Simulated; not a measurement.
# Charge state 0 of W_Si in SiC (P6_3mc), part 2 of 2

Aim: the structure, spin and electronic states of W_Si in SiC (P6_3mc) with charge 0. The model is a cell of 108 host atoms with 1 Si taken out and 1 W put in.

Plane-wave PAW DFT, r2SCAN; relaxation and single points of a defect supercell.

So far: The structure; Geometry, r2SCAN.

## (3) Levels and charges at this geometry

Level of this step: plane-wave PAW DFT, r2SCAN; single point of a neutral defect supercell on the structure relaxed with r2SCAN; PAW set soft_1.

Defect states can disperse in a cell of this size, so the energy is taken again at a 2×2×2 shifted mesh, on the relaxed structure. This run also reports how far each state near the gap is spread, and the spin density at the nuclei.

The sampling is now a 2×2×2 shifted mesh.

q0_M2.point/input.yaml reads:

```yaml
crystal:
  checkpoint: "../q0_M2.relax.run"
  host: checkpoint
basis:
  ecutwfc: 500
  xc_grid: 2
hamiltonian:
  xc: r2scan
  pseudopotentials: { kind: paw, paw: { folder: soft_1 } }
kpoints:
  mp_grid: { grid: [2, 2, 2], shift: [0.5, 0.5, 0.5] }
magnetization:
  spin_polarized: true
  initial_magnetization: 2
  spin_locking: { lock_magnetization: hard }
scf:
  occupations: { method: fermi_dirac, width: 0.01 }
  max_iter: 60
output:
  forces: true
  eigenvalues: true
  charged_corrections:
    epsilon: [7.09, 7.09, 7.35]
    static_epsilon: [10.43, 10.43, 10.95]
    defect_position: [0.666667, 0.666667, 0.499722]
  eigenstates: { localisation: true }
  populations: true
  efg: {}
  band_densities: [{ bands: [v1, v1] }, { bands: [c1, c1] }]
  write_density: true
  write_potential: true
  volumetric_format: npy
checkpoint:
  read: "../q0_M2.relax.run"
  write: "../q0_M2.point.run"
  compress: false
  write_wavefunctions: false
  write_every: 100000
```

The run is started by

```sh
$ dft run input.yaml --threads 4 --pin off --max-ram 15073MiB --backend cpu --events-out ev --progress --plain --runs-dir out
```

Numbers of over 12 decimals in the logs are rounded to 6 here.

The program printed:

```text
[...]
crystal.checkpoint: the structure is that of <dir>, a `relax` run, at its step 5: its result, under r2scan at a charge of 0 e; 108 atoms read, 0 with a starting moment; crystal.structure_sha256 for this input is
W: output.efg is read without spin–orbit coupling, which moves field gradients at and beside such atoms by some per cent and up to a factor of two; PAW files take it under magnetization.noncollinear and magnetization.spin_orbit
[...]
Crystal: 108 atoms, lattice volume = 1116.095 Å³
Basis set: ecut = 500 eV, 28399 PW (Γ), exchange–correlation on 144×144×240 points (8 copies of the dense FFT grid, shifted against one another)
Bands: 330, of which v1, the nominal top of the filled ones, is band 221 counted from 1 (220 counted from 0)
Symmetry: 1 space group operations
[...]
k-points: 4 of 8 (time reversal used)
[...]
Stability of the state it starts from, as read at its close in the collinear treatment: not read, because the mixer in use, unlike msr1, does not test its closes by its own steps (another_mixer); its run was given moments
Starting moments: Σ|m| = 2 μB on 108 of 108 sites; this step starts from the density that it was given
[...]
SCF iter  10: F=-57886.506458 eV  HF=-57886.506458 eV  |F-HF|=2.84e-10  |Δ(HF+E_count)|=   1.04e-8  Δρ=8.96e-7 (↑8.96e-7 ↓8.88e-7)  dr2=2.52e-8  dr2_τ=1.70e-10  dr2_m=7.24e-10  M=2.000 μB ∫|m|=2.212 μB  ethr=2.26e-11  ⟨swp⟩=12.8  Hψ=15545  notcnv=0
SCF 1 converged in 10 iterations: F = -57886.506458 eV  dr2 = 2.52e-8
[...]
this state was not tested for a lower state beside it, because the mixer in use, unlike msr1, does not test its closes by its own steps (another_mixer; see scf.mixing.algorithm and scf.lower_state_search)
SCF converged after 10 iterations
Magnetization: 2.0000 μB (222.0000 up, 220.0000 down)
Absolute magnetization: 2.2172 μB (∫|ρ↑−ρ↓|, with the PAW one-centre terms)
[...]
Per-site moments (μB) at R_I (Å): [(3.883220968968176e-6, 0.776043), (0.000124671, 0.775893), (0.00073354, 0.776442), [... 105 left out ...]
Free energy (F): -57886.506458 eV
[...]
Internal energy: -57886.506458 eV  (E = F + TS)
E sigma→0 (E₀):  -57886.506458 eV
Fermi energy:    11.609840 (↑ 11.609881, ↓ 10.775475) eV
[...]
--- Forces (eV/Å), atoms counted from 1 ---
  atom   1  Si     0.04498467    -0.02461813     0.03123282
  atom   2  Si    -0.05457689     0.03531902     0.04512791
  [... 2 atoms left out ...]
  atom   5  Si    -0.08851477    -0.02087052    -0.06215053
  [... 23 atoms left out ...]
  atom  29  Si     0.08660625    -0.03170952     0.03190111
  [... 23 atoms left out ...]
  atom  53  Si    -0.02387114     0.09745850    -0.06323763
  [... 5 atoms left out ...]
  atom  59  C     -0.07683809     0.00960890    -0.05516756
  [... 11 atoms left out ...]
  atom  71  C     -0.03385535     0.01555841    -0.02731388
  [... 5 atoms left out ...]
  atom  77  Si     0.06427135     0.00360783     0.05915402
  [... 11 atoms left out ...]
  atom  89  Si     0.06151682    -0.05292009     0.02881968
  [... 11 atoms left out ...]
  atom 101  W      0.07882062    -0.03583820     0.09404515
  [... 2 atoms left out ...]
  atom 104  C      0.14071509    -0.08445326    -0.04563103
  [... 2 atoms left out ...]
  atom 107  C     -0.05540866     0.05393258    -0.05884325
  [... 1 atom left out ...]
  max |Σ_I F_I| component: 4.84e-2 eV/Å
--- PAW observables at the nuclei: V_zz in 10²¹ V/m², potentials from the cell's mean, atoms counted from 1 ---
  [... 8 lines on atoms farther from the defect left out ...]
  atom   5  Si V_zz =    -0.648981   η = 0.2123   by run symmetry: allowed
            electrostatic potential = -1361.779973 V   contact ρ = 12850.819005 e/Å³   contact ρ_s (e/Å³): all electrons +0.417914, valence +0.409931
  [... 46 lines on atoms farther from the defect left out ...]
  atom  29  Si V_zz =    -0.621996   η = 0.1938   by run symmetry: allowed
[...]
atom  53  Si V_zz =    -0.657590   η = 0.2158   by run symmetry: allowed
[...]
atom  59  C  V_zz =    -0.861714   η = 0.0654   by run symmetry: allowed
[...]
atom  71  C  V_zz =    -0.895856   η = 0.1082   by run symmetry: allowed
[...]
atom  77  Si V_zz =    -0.682035   η = 0.2007   by run symmetry: allowed
[...]
atom  89  Si V_zz =    -0.620588   η = 0.1970   by run symmetry: allowed
[...]
atom 101  W  V_zz =    -4.125178   η = 0.4923   by run symmetry: allowed
[...]
atom 104  C  V_zz =    -0.862559   η = 0.0094   by run symmetry: allowed
[...]
atom 107  C  V_zz =    -0.856302   η = 0.0663   by run symmetry: allowed
[...]
--- Band table (eV; the first three rows and the last of 8) ---
[...]
[... further k-points left out ...]
--- Löwdin populations: 108 sites ---
  site symbol       q [e]    m [muB]
     0     Si      2.9322     0.0000
     1     Si      2.9354     0.0007
  [... 2 atoms left out ...]
     4     Si      2.9619     0.0275
  [... 23 atoms left out ...]
    28     Si      2.9613     0.0288
  [... 23 atoms left out ...]
    52     Si      2.9620     0.0275
  [... 5 atoms left out ...]
    58      C      4.9167    -0.0213
  [... 11 atoms left out ...]
    70      C      4.9143    -0.0238
  [... 5 atoms left out ...]
    76     Si      2.9629     0.0293
  [... 11 atoms left out ...]
    88     Si      2.9614     0.0288
  [... 11 atoms left out ...]
   100      W     13.0249     1.6020
  [... 2 atoms left out ...]
   103      C      4.9357     0.0023
  [... 2 atoms left out ...]
   106      C      4.9170    -0.0212
  [... 1 atom left out ...]
  spilling = 0.009962 (of n_electrons = 442.000000)
--- Band densities, each state counted as filled ---
  window                                       electrons  max residual (eV)  cut levels
  bands: [v1, v1]                    1.000000 + 1.000000             2.2e-4           0
  bands: [c1, c1]                    1.000000 + 1.000000             1.4e-4           0
```

Run time: 8.5 min. Hardware: 4 threads of Arm Neoverse V1, shared host; peak memory 9.3 GiB; 33 min of CPU time.

The column dr2 measures how far the density is from self-consistency, as an energy; F and HF (Harris–Foulkes) agree once it is small.

Under r2SCAN at a 2×2×2 shifted mesh the largest force component on this structure is 0.14 eV/Å, so it isn't at rest in these settings.

States next to the filling edge at the first k-point, on the run's own zero (eigenstates.tsv). The participation number counts the atoms that a state is spread over, of 108; bands count from 0.

```csv
spin,band,energy (eV),occupation,participation,largest share on,share
down,214,8.853,1.00,74.2,C11,0.03
down,215,8.946,1.00,68.9,C8,0.03
down,216,9.063,1.00,78.4,C108,0.02
down,217,9.094,1.00,76.3,C36,0.02
down,218,9.150,1.00,76.0,C103,0.02
down,219,9.284,1.00,79.7,C10,0.02
down,220,12.175,0.00,41.7,W101,0.11
down,221,12.286,0.00,55.2,W101,0.09
down,222,12.464,0.00,16.1,W101,0.23
down,223,12.548,0.00,33.4,W101,0.14
down,224,12.759,0.00,60.3,W101,0.09
up,216,9.047,1.00,78.5,C108,0.02
up,217,9.078,1.00,76.7,C94,0.02
up,218,9.142,1.00,74.9,C103,0.03
up,219,9.274,1.00,79.0,C10,0.02
up,220,11.043,1.00,3.6,W101,0.51
up,221,11.211,1.00,3.7,W101,0.51
up,222,12.067,0.00,31.9,W101,0.14
up,223,12.217,0.00,35.3,W101,0.13
up,224,12.571,0.00,36.8,W101,0.13
up,225,12.649,0.00,76.7,W101,0.03
up,226,12.750,0.00,70.4,W101,0.07
```

Under r2SCAN at the first k-point of a 2×2×2 shifted mesh, the highest filled state is spin up, spread over 4 of 108 atoms, and the lowest empty one, 0.86 eV above it, is spin up, spread over 32 of 108 atoms.

Löwdin populations of the atoms near the centre, and their excess over far atoms of the same element, which can also hold differences between inequivalent host sites (the log counts sites from 0):

```csv
atom,distance from the centre (Å),electrons,excess
W101,0.04,13.025,-
C107,2.01,4.917,-0.061
C59,2.01,4.917,-0.061
C71,2.01,4.914,-0.064
C104,2.06,4.936,-0.042
Si29,3.10,2.961,0.020
Si89,3.10,2.961,0.020
Si5,3.10,2.962,0.021
```

The largest moments in the atoms' spheres: W101 0.72, Si65 0.01, Si77 0.01, Si89 0.01, Si29 0.01, Si53 0.01 μB.

Isotropic hyperfine couplings from the contact spin densities (Fermi contact term with core polarisation, no dipolar part), the largest:

```csv
atom,isotope,distance from the centre (Å),contact spin density (e/Å³),A (MHz)
W101,183W,0.04,-3.21,-44.8
Si99,29Si,3.11,0.464,-30.6
Si51,29Si,3.12,0.464,-30.5
Si63,29Si,3.12,0.463,-30.5
Si65,29Si,3.11,0.434,-28.6
Si77,29Si,3.11,0.433,-28.5
Si29,29Si,3.10,0.433,-28.5
Si89,29Si,3.10,0.433,-28.5
Si53,29Si,3.10,0.418,-27.5
Si5,29Si,3.10,0.418,-27.5
```

Spin density in the ac plane at fractional y = 0.667, through the centre, with atoms of Si and C and W within 0.45 Å of it.

Ten even steps from '_' (-0.02 e/Å³) to '@' (0.26 e/Å³), each cell a mean:
```
____________________________________________________
____________________________________________________
____________________________________________________
____________________________________________________
____________________________________________________
____________________________________________________
____________________________________________________
____________________________________________________
____________________________________________________
______________________________....__....____________
..______________......______::====::====::..____....
__________________....____..--%%@@**@@%%--..____....
__________________________..--##@@++%%@@==..________
__________________________....----..::--::..________
____________________________________________________
__________________________........__........________
__________________________......______......________
____________________________________________________
____________________________________________________
____________________________________________________
____________________________________________________
____________________________________________________
____________________________________________________
____________________________________________________
```
Columns run along a (9.2 Å), rows up along c (15.1 Å). Atoms in or near the plane, at fractional coordinates: Si at (0.00, 0.50), Si at (0.00, 0.00), C at (0.00, 0.87), C at (0.00, 0.37), Si at (0.33, 0.50), Si at (0.33, 0.00), C at (0.33, 0.87), C at (0.33, 0.37), W at (0.67, 0.50), Si at (0.67, 0.00), C at (0.67, 0.87), C at (0.67, 0.36).

Valence density in the ac plane at fractional y = 0.667, through the centre, with atoms of Si and C and W within 0.45 Å of it. It is the smooth field of the valence electrons, not physical close to the nuclei.

Ten steps, logarithmic in the rise over the least value, from '_' (0.1 e/Å³) to '@' (5.4 e/Å³), each cell a mean:
```
--------::::------------::::--------------::::------
**++==::....--++****++--....::==++**++==::....::==++
##**++--::--++**####**==--::--++######**==::--==**##
##**++==--==++**####**++==--==++**##****==----==****
==------::----------------::------==----------------
____..::----::______..::----::..______..::----::..__
__..--==++==--..____::--++++==--..____::==++++==::__
__::--++++++==::....::==++++++--..__..--==++++==--..
__..::--==--::..____..::------::______..--------..__
__..::::----::........::::--::::........::----::....
----==========--------==========**##**++========----
::--==========--::::========++##@@@@@@%%++========--
--------::::------------::::==##@@@@@@##==::::------
**++--::....--++****==--....::==******==::....::==++
##**++--::--++**####**==--::--++**##**++==::--==**##
##**++==--==++**####**++==--==**######**==----==****
==------::------====----------====++====------------
____..::----::______..::----::....____..::----::..__
__..--==++==--..____..--==++==::..____::==++++==::__
__::--++++++==::....::==++++++--..__..--==++++==--..
__..::--==--::..____..----==--::______::--==----..__
__..::::--::::..__....::----::::..__....::----::....
----==========--------==========--------========----
::--==========--::::============--::--============::
```
Columns run along a (9.2 Å), rows up along c (15.1 Å). Atoms in or near the plane, at fractional coordinates: Si at (0.00, 0.50), Si at (0.00, 0.00), C at (0.00, 0.87), C at (0.00, 0.37), Si at (0.33, 0.50), Si at (0.33, 0.00), C at (0.33, 0.87), C at (0.33, 0.37), W at (0.67, 0.50), Si at (0.67, 0.00), C at (0.67, 0.87), C at (0.67, 0.36).

Electrostatic potential energy in the ac plane at fractional y = 0.667, through the centre, with atoms of Si and C and W within 0.45 Å of it. With pseudopotentials it is smooth inside the atoms' cores, unlike the true potential.

Ten even steps from '0' (-33 eV) to '9' (13 eV), each cell a mean:
```
32689973333799852324899842
67999998668999987678999986
02799984004899972016999961
14777785226877884137877873
99987789999877899999877899
99999999999999999999999999
99988899999988999999988999
99876789999876789999877899
99887789999887899999877899
99999999999999999999999999
56899987557999975447899986
52589862432799720002699733
32689963323799730002799842
67999997668999986567999986
03899984005899983137999961
14877785226877872016877862
99987789999877898889877899
99999999999999999999999999
99988899999988999999988999
99876789999877799999877899
99887889999877899999877899
99999999999999999999999999
56899987557899986568999986
52589862442789842533899733
```
Columns run along a (9.2 Å; values clipped at the 3rd and 97th percentile), rows up along c (15.1 Å). Atoms in or near the plane, at fractional coordinates: Si at (0.00, 0.50), Si at (0.00, 0.00), C at (0.00, 0.87), C at (0.00, 0.37), Si at (0.33, 0.50), Si at (0.33, 0.00), C at (0.33, 0.87), C at (0.33, 0.37), W at (0.67, 0.50), Si at (0.67, 0.00), C at (0.67, 0.87), C at (0.67, 0.36).

From the caveats of place-levels on the r2SCAN run of this state at a 2×2×2 shifted mesh, each cut to its opening words:

- charge 0 (2 μB): flagged: stability check not made

## (4) Summary of results

```
charge                                                                 : 0
total moment                                                           : 2.00 μB, locked in the input
energy gained in the first finished relaxation of this state as set up : 4.40 eV, from the randomly displaced start
largest displacement from the ideal sites                              : 0.17 Å
neighbours of W101                                                     : C 2.02, C 2.02, C 2.02, C 2.03, Si 3.10, Si 3.10, Si 3.10, Si 3.10, Si 3.10, Si 3.10, Si 3.10, Si 3.11, Si 3.11, Si 3.14 Å
move of W101 off its site                                              : 0.03 Å
highest filled state at the first k-point                              : spin up, spread over 4 of 108 atoms
lowest empty state at the first k-point                                : 0.86 eV above it, spin up, spread over 32 of 108 atoms
largest contact hyperfine coupling                                     : -45 MHz (183W, W101)
```

In words: At charge 0 the cell relaxes by 4.40 eV from its start (a figure that depends in part on that start) in its first finished relaxation; after the last one (r2SCAN) atoms stand up to 0.17 Å from the ideal sites; at the first k-point the highest filled state is spread over 4 of 108 atoms and the lowest empty one lies 0.86 eV above it. place-levels (r2SCAN) holds charge 0 at 2 μB (lowest) and 0 μB (0.66 eV over the lowest), and puts (+1/0) at 1.32 eV and (0/−1) at 2.42 eV (with band filling) above the valence top, with a gap of 2.37 eV. The energy fell by 4.404 eV from the randomly displaced start; against the sites as typed, C104 ends farthest off, by 0.17 Å, once the mean shift is taken out. Limits: r2SCAN makes the gap too small and tends to spread out bound carriers; spin–orbit coupling, which can matter with heavy atoms, is left out; force components of up to 0.14 eV/Å remain in a run at the final settings.

[Logs are printed without paths, hosts, clocks, repeated set-up lines and the standing remarks that a program may print on its own settings, such as how far it seeks lower states.]

[Hosts, paths, dates, database ids (printed as entryN), source tags and the programs' standing remarks are cut or masked in the printed files.]

[A defect's name tells the site on which it was built; relaxed atoms can leave that site.]

[For some hosts the program warned that the k-mesh of the response run may be too coarse for force constants and the static dielectric constant; such warnings are not shown here.]
